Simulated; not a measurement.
# Phonons of CoSi (P2_13) against volume, part 2 of 2

Aim: how do the optical modes of CoSi (P2_13) move with volume?

DFT PBEsol, scalar-relativistic, plane waves, PAW; PAW set soft_1.

So far, highest optical mode at the zone centre (no LO-TO term) (cm⁻¹): step 4 (zone-centre response at rest) 437; step 6 (volume ratio 1.06) 397.

The database entry behind the starting cell differs from later determinations by our own check (0.1 to 0.3 % short, probably kX units), so it need not match the best structure at ambient conditions.

## Step 7: A member of the series: 0.9 times the volume at rest (continued)

Hardly anything moved in the relaxation; the energy changed by under 0.2 meV an atom.

This step gave:

- pressure: 32.45 GPa
- volume per atom: 9.490 Å³

The largest force component left is 0.39 meV/Å, at a pressure of 32.45 GPa.

## Step 8: Modes of this member: 0.9 times the volume at rest

The zone-centre modes follow for 0.9 times the volume at rest.

The input, input.yaml:

```yaml
crystal:
  lattice:
    - [4.2344028214, 0.0, 0.0]
    - [0.0, 4.2344028214, 0.0]
    - [0.0, 0.0, 4.2344028214]
  atoms:
    - { symbol: Si, position: [0.8443474614, 0.8443474614, 0.8443474614] }
    - { symbol: Si, position: [0.6556525386, 0.1556525386, 0.3443474614] }
    - { symbol: Si, position: [0.3443474614, 0.6556525386, 0.1556525386] }
    - { symbol: Si, position: [0.1556525386, 0.3443474614, 0.6556525386] }
    - { symbol: Co, position: [0.148073076, 0.148073076, 0.148073076] }
    - { symbol: Co, position: [0.351926924, 0.851926924, 0.648073076] }
    - { symbol: Co, position: [0.648073076, 0.351926924, 0.851926924] }
    - { symbol: Co, position: [0.851926924, 0.648073076, 0.351926924] }
kpoints:
  mp_grid: { grid: [8, 8, 8] }
hamiltonian:
  xc: pbesol
  pseudopotentials: { kind: paw, paw: { folder: soft_1 }, xc_functional: pbe }
scf:
  occupations: { method: methfessel_paxton, width: 0.2 }
output:
  eigenvalues: true
phonons:
  method: dfpt
```

Started as:

```bash
dft run input.yaml --threads 4 --pin off --max-ram 16384MiB --backend cpu --events-out ev --progress --plain --runs-dir out
```

Run time: 3 min. Hardware: 4 threads of Intel Xeon Platinum 8259CL at 2.50GHz (Skylake/Cascade Lake), shared host; peak memory 3.3 GiB.

This step gave:

| Quantity | Value |
| --- | --- |
| sum-rule residual before enforcement | 1.20e-5 eV/Å² |
| highest optical mode at the zone centre (no LO-TO term) | 519.9 cm⁻¹ |
| lowest optical zone-centre mode | 246.9 cm⁻¹ |

Patterns of degenerate modes are one choice out of their space. The modes at Γ (shares of kinetic energy by element, %):

| mode | frequency (cm⁻¹) | symmetry | Si % | Co % |
| --- | --- | --- | --- | --- |
| 1 | 0.0 | acoustic | 32 | 68 |
| 2 | 0.0 | acoustic | 32 | 68 |
| 3 | 0.0 | acoustic | 32 | 68 |
| 4 | 246.9 | E | 31 | 69 |
| 5 | 246.9 | E | 31 | 69 |
| 6 | 264.0 | A | 0 | 100 |
| 7 | 268.6 | T | 24 | 76 |
| 8 | 268.6 | T | 24 | 76 |
| 9 | 268.6 | T | 24 | 76 |
| 10 | 299.4 | T | 14 | 86 |
| 11 | 299.4 | T | 14 | 86 |
| 12 | 299.4 | T | 14 | 86 |
| 13 | 395.2 | T | 64 | 36 |
| 14 | 395.2 | T | 64 | 36 |
| 15 | 395.2 | T | 64 | 36 |
| 16 | 397.9 | E | 69 | 31 |
| 17 | 397.9 | E | 69 | 31 |
| 18 | 437.7 | A | 100 | 0 |
| 19 | 447.5 | T | 83 | 17 |
| 20 | 447.5 | T | 83 | 17 |
| 21 | 447.5 | T | 83 | 17 |
| 22 | 519.9 | T | 83 | 17 |
| 23 | 519.9 | T | 83 | 17 |
| 24 | 519.9 | T | 83 | 17 |

The lowest optical mode is real, 247 cm⁻¹, and the highest lies at 519.9 cm⁻¹.

For the highest optical mode at the zone centre (no LO-TO term), step 4 gave 437 cm⁻¹; this run, with volume ratio 0.9, gives 520 cm⁻¹ (+19 %).

## Step 9: The series together

The members are set side by side, also those not shown above.

Each row is one cell with its response, relaxed at fixed volume as far as symmetry leaves anything free; energies are extrapolated to zero smearing, and E0 is that at rest; shape and atoms are relaxed in each cell where symmetry leaves them free; all runs use 8×8×8 k points and Methfessel-Paxton smearing of 0.2 eV. State of the crystal along the series:

| volume ratio | V (Å³/atom) | pressure (GPa) | E - E0 (meV/atom) |
| --- | --- | --- | --- |
| 0.9 | 9.49 | 32.45 | 96.92 |
| 0.92 | 9.701 | 24.43 | 59.57 |
| 0.94 | 9.912 | 17.26 | 32.21 |
| 0.96 | 10.12 | 10.85 | 13.77 |
| 0.98 | 10.33 | 5.116 | 3.323 |
| 0.99 | 10.44 | 2.485 | 0.8177 |
| 1 | 10.54 | -4.99e-4 | 0 |
| 1.02 | 10.76 | -4.561 | 3.046 |
| 1.04 | 10.97 | -8.617 | 11.76 |
| 1.06 | 11.18 | -12.21 | 25.49 |

Each mode is tracked from rest by its pattern, and modes that stay within 0.3 cm⁻¹ of each other stand once; shape and atoms are relaxed in each cell where symmetry leaves them free; all runs use 8×8×8 k points and Methfessel-Paxton smearing of 0.2 eV. Optical modes along the series:

| V (Å³/atom) | mode 4 A (cm⁻¹) | mode 5 E (cm⁻¹) | mode 7 T (cm⁻¹) | mode 10 T (cm⁻¹) | mode 13 T (cm⁻¹) | mode 16 E (cm⁻¹) | mode 18 T (cm⁻¹) | mode 21 A (cm⁻¹) | mode 22 T (cm⁻¹) |
| --- | --- | --- | --- | --- | --- | --- | --- | --- | --- |
| 9.49 | 264 | 246.9 | 268.6 | 299.4 | 395.2 | 397.9 | 447.5 | 437.7 | 519.9 |
| 9.701 | 250.8 | 240.7 | 261.2 | 290.4 | 379.7 | 382.5 | 430.1 | 423.8 | 501.8 |
| 9.912 | 237.9 | 234.7 | 254.2 | 281.7 | 364.8 | 367.6 | 413.4 | 410.6 | 484.5 |
| 10.12 | 225.2 | 228.9 | 247.4 | 273.1 | 350.4 | 353.3 | 397.3 | 397.9 | 468 |
| 10.33 | 212.7 | 223.2 | 241 | 264.6 | 336.4 | 339.4 | 381.8 | 385.9 | 452.3 |
| 10.44 | 206.5 | 220.4 | 237.8 | 260.4 | 329.6 | 332.7 | 374.3 | 380 | 444.7 |
| 10.54 | 200.2 | 217.7 | 234.7 | 256.2 | 322.9 | 326.1 | 367 | 374.4 | 437.3 |
| 10.76 | 187.9 | 212.3 | 228.7 | 247.8 | 310 | 313.3 | 352.7 | 363.6 | 423.1 |
| 10.97 | 175.6 | 207 | 222.8 | 239.5 | 297.5 | 301 | 339.1 | 353.4 | 409.8 |
| 11.18 | 163.2 | 201.8 | 217 | 231.3 | 285.5 | 289.1 | 326.2 | 344.1 | 397.4 |

From cubic fits (parabolas where under five rows exist) of ln ω and P against ln V through the rows within about 4 % of rest: γ = −d ln ω / d ln V and dω/dP = γ ω / B. Slopes at rest:

| mode | fitted frequency at rest (cm⁻¹) | Grüneisen parameter γ | dω/dP (cm⁻¹/GPa) |
| --- | --- | --- | --- |
| mode 4 A | 200.2 | 3.09 | 2.57 |
| mode 5 E | 217.7 | 1.25 | 1.13 |
| mode 7 T | 234.7 | 1.31 | 1.27 |
| mode 10 T | 256.2 | 1.64 | 1.74 |
| mode 13 T | 322.9 | 2.04 | 2.74 |
| mode 16 E | 326.1 | 2 | 2.71 |
| mode 18 T | 366.9 | 1.98 | 3.01 |
| mode 21 A | 374.4 | 1.49 | 2.31 |
| mode 22 T | 437.3 | 1.67 | 3.02 |

## Step 10: Results

- members: 10
- highest optical mode at the zone centre (no LO-TO term), at rest: 437.3 cm⁻¹
- bulk modulus at rest: 241 GPa
- mode 16 E, γ: 2.00
- mode 18 T, γ: 1.98
- mode 21 A, γ: 1.49
- mode 22 T, γ: 1.67

What this shows: The series spans -12.2 to 32.5 GPa, and the slope at rest gives a bulk modulus of 241 GPa. Among the modes in the table of slopes γ runs from 1.25 (mode 5 E) to 3.09 (mode 4 A). One k mesh and one cutoff serve the ground states and modes of all volumes. These are harmonic frequencies at zero temperature: anharmonic shifts, linewidths and thermal expansion are left out. With no gap, or one that is small against the smearing, the frequencies hang on the k mesh and the smearing, most of all near Kohn anomalies. The runs are without spin polarisation, although Co often carries a moment. The PAW files were made for PBE; the program adapts parts of them to the functional of the run, but their partial waves stay those of PBE, an approximation that was not tested in this session. Only the zone centre was solved, so an instability at another wavevector cannot show here.

[Logs are printed without paths, hosts, clocks, repeated set-up lines and the standing remarks that a program may print on its own settings, such as how far it seeks lower states.]

[Hosts, paths, dates, database ids (printed as entryN), source tags and the programs' standing remarks are cut or masked in the printed files.]
